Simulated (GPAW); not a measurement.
# P K ELNES/XANES of NbPS (Immm) from DFT

What does one-electron theory with a core hole give for the P K edge of NbPS (Immm)?

Calculated with GPAW 26.7.0; X-ray absorption from dipole matrix elements to empty bands, plane-wave PAW LDA.

## (1) The starting structure

It takes space group Immm (No. 71, orthorhombic). The conventional cell has a = 3.438 Å, b = 4.725 Å, c = 11.880 Å, α = 90.00°, β = 90.00°, γ = 90.00°. Nb has 4 P at 2.58 Å and 4 S at 2.59 to 2.61 Å nearest. S has 4 Nb at 2.59 to 2.61 Å nearest. P has 2 P at 2.22 to 2.50 Å and 4 Nb at 2.58 Å nearest. Farther neighbours and most contacts between anions are not listed.

## (2) The field without a hole

The ground state comes first: it tells whether the system has a gap, which decides how the excited electron is treated.

The input, scf.py:

```python
import numpy as np
from ase import Atoms
from ase.parallel import parprint, paropen
from gpaw import GPAW, PW, FermiDirac, Mixer, MixerDif, setup_paths
from gpaw.test import gen
setup_paths.insert(0, '.')
gen('P', name='nch1s', xcname='LDA', corehole=(1, 0, 0), write_xml=True)
from gpaw.mpi import world
world.barrier()

atoms = Atoms('Nb2S2P2',
    cell=[[-1.719, 2.3625, 5.94],
     [1.719, -2.3625, 5.94],
     [1.719, 2.3625, -5.94]],
    scaled_positions=[[0.6232, 0.1232, 0.5],
     [0.3768, 0.8768, 0.5],
     [0.212, 0.212, 0],
     [0.788, 0.788, 0],
     [0.765, 0.5, 0.265],
     [0.235, 0.5, 0.735]],
    pbc=True)
atoms.calc = calc = GPAW(legacy_gpaw=True, mode=PW(430, force_complex_dtype=True), xc='LDA', setups={4: 'nch1s'},
    kpts={'size': (7, 7, 7), 'gamma': True}, occupations=FermiDirac(0.05),
    charge=0, mixer=Mixer(0.1, 5, 50), maxiter=150,
    convergence={'density': 0.0001, 'eigenstates': 1e-6}, txt='scf.txt')
energy = atoms.get_potential_energy() + calc.get_reference_energy()
ef = calc.get_fermi_level()
out = dict(energy=energy, fermi=ef, forces=atoms.get_forces().tolist())
parprint(f'all-electron energy {energy:.4f} eV, Fermi level {ef:.4f} eV')
ev = np.array([[calc.get_eigenvalues(k, s) for k in range(len(calc.get_ibz_k_points()))] for s in range(calc.get_number_of_spins())])
out['homo'], out['lumo'], out['counts'] = ev[ev < ef].max(), ev[ev > ef].min(), sorted(set((ev < ef).sum((0, 2)).tolist()))
out['filled'] = (ev[:, 0] < ef).sum(1).tolist()
import json
with paropen('out.json', 'w') as f:
    json.dump(out, f)
```

Launch:

```bash
$ OMP_NUM_THREADS=1 mpirun -n 2 gpaw python scf.py
```

Numbers of over 12 decimals in the logs are rounded to 6 here.

The log of the run:

```text
Input parameters:
  convergence: {density: 0.0001,
                eigenstates: 1e-06}
  kpts: {gamma: True,
         size: (7, 7, 7)}
  maxiter: 150
  mixer: {backend: pulay,
          beta: 0.1,
          method: separate,
          nmaxold: 5,
          weight: 50}
  mode: {ecut: 430.0,
         force_complex_dtype: True,
         name: pw}
  occupations: {fixmagmom: False,
                name: fermi-dirac,
                width: 0.05}
  setups: {4: nch1s}

Initialize ...

[... PAW data sets ...]

Reference energy: -247785.439622  # eV

Spin-paired calculation

[... convergence settings ...]
Symmetries present (total): 4
  [... symmetry matrices ...]

343 k-points: 7 x 7 x 7 Monkhorst-Pack grid
64 k-points in the irreducible part of the Brillouin zone
       k-points in crystal coordinates                weights
   0:     0.00000000    0.00000000    0.00000000          1/343
   1:     0.14285714   -0.14285714   -0.14285714          2/343
   2:     0.14285714   -0.14285714    0.00000000          4/343
   3:     0.14285714   -0.14285714    0.14285714          2/343
   4:     0.14285714    0.00000000   -0.14285714          4/343
   5:     0.14285714    0.00000000    0.00000000          4/343
   6:     0.14285714    0.14285714   -0.14285714          2/343
   7:     0.28571429   -0.28571429   -0.28571429          2/343
   8:     0.28571429   -0.28571429   -0.14285714          4/343
   9:     0.28571429   -0.28571429    0.00000000          4/343
          ...
  63:     0.42857143    0.42857143    0.42857143          8/343

Wave functions: Plane wave expansion
  Cutoff energy: 430.000 eV
  Number of coefficients (min, max): 1923, 1970
  Pulay-stress correction: 0.000000 eV/Ang^3 (de/decut=0.000000)
  Using FFTW library
  Wavefunction extrapolation:
    Improved wavefunction reuse through dual PAW basis

Occupation numbers: Fermi-Dirac:
  width: 0.0500  # eV

Eigensolver
   Davidson(niter=2)

Densities:
  Coarse grid: 32*32*32 grid
  Fine grid: 64*64*64 grid
  Total Charge: 0.000000

Density mixing:
  Method: separate
  Backend: pulay
  Linear mixing parameter: 0.1
  old densities: 5
  Width of damping distribution: 1.1
  Damping of long wavelength oscillations: 50

[... Hamiltonian set-up ...]
Number of atoms: 6
Number of atomic orbitals: 42
Number of bands in calculation: 33
Number of valence electrons: 48
Bands to converge: occupied

... initialized

Initializing position-dependent things.

Density initialized from atomic densities
Creating initial wave functions:
  33 bands from LCAO basis set

       S

        P

           Nb

       S Nb

            P

Atomic positions and initial magnetic moments

Positions:
   0 Nb     0.000000    2.362500    1.463616    ( 0.0000,  0.0000,  0.0000)
   1 Nb     1.719000    0.000000    4.476384    ( 0.0000,  0.0000,  0.0000)
   2 S     -0.000000   -0.000000    2.518560    ( 0.0000,  0.0000,  0.0000)
   3 S      0.000000    0.000000    9.361440    ( 0.0000,  0.0000,  0.0000)
   4 P     -0.000000    1.252125    5.940000    ( 0.0000,  0.0000,  0.0000)
   5 P      1.719000    1.110375   -0.000000    ( 0.0000,  0.0000,  0.0000)

Unit cell:
           periodic     x           y           z      points  spacing
  1. axis:    yes   -1.719000    2.362500    5.940000    32     0.1372
  2. axis:    yes    1.719000   -2.362500    5.940000    32     0.1032
  3. axis:    yes    1.719000    2.362500   -5.940000    32     0.0869

  Lengths:   6.619665   6.619665   6.619665
  Angles:  149.897754 138.181212  52.382353

Effective grid spacing dv^(1/3) = 0.1433

iter:   1   -53.107431
iter:   2   -51.503225   -1.02  -1.04
iter:   3   -50.238488   -0.95  -1.14
iter:   4   -50.247549   -2.27  -1.33
iter:   5   -50.097621   -1.39  -1.41
iter:   6   -50.036966   -2.94  -1.88
iter:   7   -50.028247   -2.65  -2.26
iter:   8   -50.025876c  -3.82  -2.44
iter:   9   -50.025348c  -4.25  -2.89
iter:  10   -50.025265c  -4.87  -3.05
iter:  11   -50.025099c  -4.92  -3.25
iter:  12   -50.025115c  -6.11c -3.58
iter:  13   -50.025111c  -7.11c -3.73
iter:  14   -50.025101c  -7.13c -3.84
iter:  15   -50.025106c  -7.49c -4.12c

Converged after 15 iterations.

Dipole moment: (0.000000, -0.000000, -0.000000) |e|*Ang

Energy contributions relative to reference atoms: (reference = -247785.439622)

Kinetic:        +19.293435
Potential:      -27.381360
External:        +0.000000
XC:             -41.734960
Entropy (-ST):   -0.034165
Local:           -0.185138
SIC:             +0.000000
--------------------------
Free energy:    -50.042188
Extrapolated:   -50.025106

Showing only first 2 kpts
 Kpt  Band  Eigenvalues  Occupancy
  0    22      8.95502    2.00000
  0    23      9.88857    1.99849
  0    24     10.29693    0.54597
  0    25     10.40390    0.08466

  1    22      7.66168    2.00000
  1    23      9.54118    2.00000
  1    24     10.91149    0.00000
  1    25     11.80932    0.00000

Fermi level: 10.24795

No gap
No difference between direct/indirect transitions

Forces in eV/Ang:
  0 Nb    0.00000    0.00000    0.26013
  1 Nb    0.00000    0.00000   -0.26013
  2 S     0.00000   -0.00000    0.18833
  3 S     0.00000   -0.00000   -0.18833
  4 P     0.00000   -0.34069    0.00000
  5 P     0.00000    0.34069    0.00000
Scalar-relativistic atomic LDA calculation for P (Phosphorus, Z=15)
Core hole in 1s state (1s occupation: 2.0)
450 radial gridpoints.
|------------------------------------------------|
|------------------------------------------------|
[... the atom generator's iteration count ...]

Energy contributions:
-------------------------
Kinetic:     +341.479749
XC:           -21.839194
Potential:   -660.402537
-------------------------
Total:       -340.761981

state      eigenvalue         ekin         rmax
-----------------------------------------------
1s^2.0 :   -76.281580   106.327718        0.068
2s^2.0 :    -6.362337    15.621703        0.420
2p^6.0 :    -4.575935    14.804944        0.354
3s^2.0 :    -0.515028     2.181743        1.565
3p^3.0 :    -0.205646     1.462587        1.827
-----------------------------------------------
(units: Bohr and Hartree)

Generating PAW setup
Kinetic energy of the core from tauc = 333.550059
Cutoffs:
rc(s)=1.800
rc(p)=1.800
rc(d)=1.800
rc(vbar)=1.620
rc(comp)=1.800
rc(nct)=1.800

Kinetic energy of the core states: 332.728503
Charge: 0.0
Core electrons: 10.0
Valence electrons: 5.0
Pseudo-core charge: 0.181656
Shape function alpha=3.086
Pseudo-electron charge 5.454854
state    eigenvalue         norm
--------------------------------
3s(2) :    -0.515028     1.126397
*s    :     0.484972
3p(3) :    -0.205646     1.006802
*p    :     0.794354
*d    :     0.000000
--------------------------------

Diagonalizing with gridspacing h=0.050

state   all-electron     PAW
-------------------------------
3s:      -0.515028    -0.515337
3p:      -0.205646    -0.205904
*d:                    0.038554
*f:                    0.072541
-------------------------------
all-electron energy -247835.4647 eV, Fermi level 10.2480 eV
```

Elapsed: 50 s, on 2 MPI ranks of Arm Neoverse V2, shared host; peak memory 0.28 GiB; 1.7 min of CPU time.

The mesh shows no gap, so the system is treated as a metal and the core electron is put at the Fermi level (neutral cell).

## (3) Reference energy of the supercell

The photon energy needs a difference of total energies, so the cell and mesh of the coming hole run are first run without a hole.

Edit scf.py of step 2 so:

```diff
@@ -10,15 +10,21 @@
 
-atoms = Atoms('Nb2S2P2',
-    cell=[[-1.719, 2.3625, 5.94],
-     [1.719, -2.3625, 5.94],
-     [1.719, 2.3625, -5.94]],
-    scaled_positions=[[0.6232, 0.1232, 0.5],
-     [0.3768, 0.8768, 0.5],
-     [0.212, 0.212, 0],
-     [0.788, 0.788, 0],
-     [0.765, 0.5, 0.265],
-     [0.235, 0.5, 0.735]],
+atoms = Atoms('Nb4S4P4',
+    cell=[[3.438, -4.725, 0],
+     [3.438, 4.725, 0],
+     [-1.719, 2.3625, 5.94]],
+    scaled_positions=[[0.8732, 0.25, 0.2464],
+     [0.3732, 0.75, 0.2464],
+     [0.6268, 0.25, 0.7536],
+     [0.1268, 0.75, 0.7536],
+     [0.212, 0, 0.424],
+     [0.712, 0.5, 0.424],
+     [0.788, 0, 0.576],
+     [0.288, 0.5, 0.576],
+     [0.3675, 0.1325, 0],
+     [0.8675, 0.6325, 0],
+     [0.1325, 0.3675, 0],
+     [0.6325, 0.8675, 0]],
     pbc=True)
-atoms.calc = calc = GPAW(legacy_gpaw=True, mode=PW(430, force_complex_dtype=True), xc='LDA', setups={4: 'nch1s'},
-    kpts={'size': (7, 7, 7), 'gamma': True}, occupations=FermiDirac(0.05),
+atoms.calc = calc = GPAW(legacy_gpaw=True, mode=PW(430, force_complex_dtype=True), xc='LDA', setups={8: 'nch1s'},
+    kpts={'size': (3, 3, 3), 'gamma': True}, occupations=FermiDirac(0.1),
     charge=0, mixer=Mixer(0.1, 5, 50), maxiter=150,
```

The log of the run:

```text
Input parameters:
  convergence: {density: 0.0001,
                eigenstates: 1e-06}
  kpts: {gamma: True,
         size: (3, 3, 3)}
  maxiter: 150
  mixer: {backend: pulay,
          beta: 0.1,
          method: separate,
          nmaxold: 5,
          weight: 50}
  mode: {ecut: 430.0,
         force_complex_dtype: True,
         name: pw}
  occupations: {fixmagmom: False,
                name: fermi-dirac,
[...]
<dir> UserWarning: Initial realspace grid (28,28,32) inconsistent with symmetries.
  warnings.warn(
<dir> UserWarning: Using symmetrized grid: (32,28,32).

  warnings.warn('Using symmetrized grid: ({},{},{}).\n'.format(*N_c))
<dir> UserWarning: Initial realspace grid (28,28,32) inconsistent with symmetries.
  warnings.warn(
<dir> UserWarning: Using symmetrized grid: (32,28,32).

  warnings.warn('Using symmetrized grid: ({},{},{}).\n'.format(*N_c))
all-electron energy -495670.9443 eV, Fermi level 10.2194 eV
[key lines of the parts left out:]
Converged after 16 iterations.
Dipole moment: (0.000000, -0.000000, -0.000000) |e|*Ang
Free energy:   -100.169675
Fermi level: 10.21938
```

Run time: 27 s. Hardware: 2 MPI ranks; peak memory 0.28 GiB; 55 s of CPU time.

Reference energy: -495670.944 eV with the cores included.

[end of part 1 of 3]

[Banner, clock and machine lines of the logs are left out without a mark of their own.]

[Logs are printed without paths, hosts, clocks, repeated set-up lines and the standing remarks that a program may print on its own settings, such as how far it seeks lower states.]

[Hosts, paths, dates, database ids (printed as entryN), source tags and the programs' standing remarks are cut or masked in the printed files.]

[Lists of maxima count a maximum above −3 eV only where it reaches 4 % of the highest in the window and stands out from its surroundings by 2 % of it (1.5 % where it reaches 55 %); shoulders and weaker maxima are passed over, and of the rest the first, up to two pre-edge ones and the few strongest are named.]
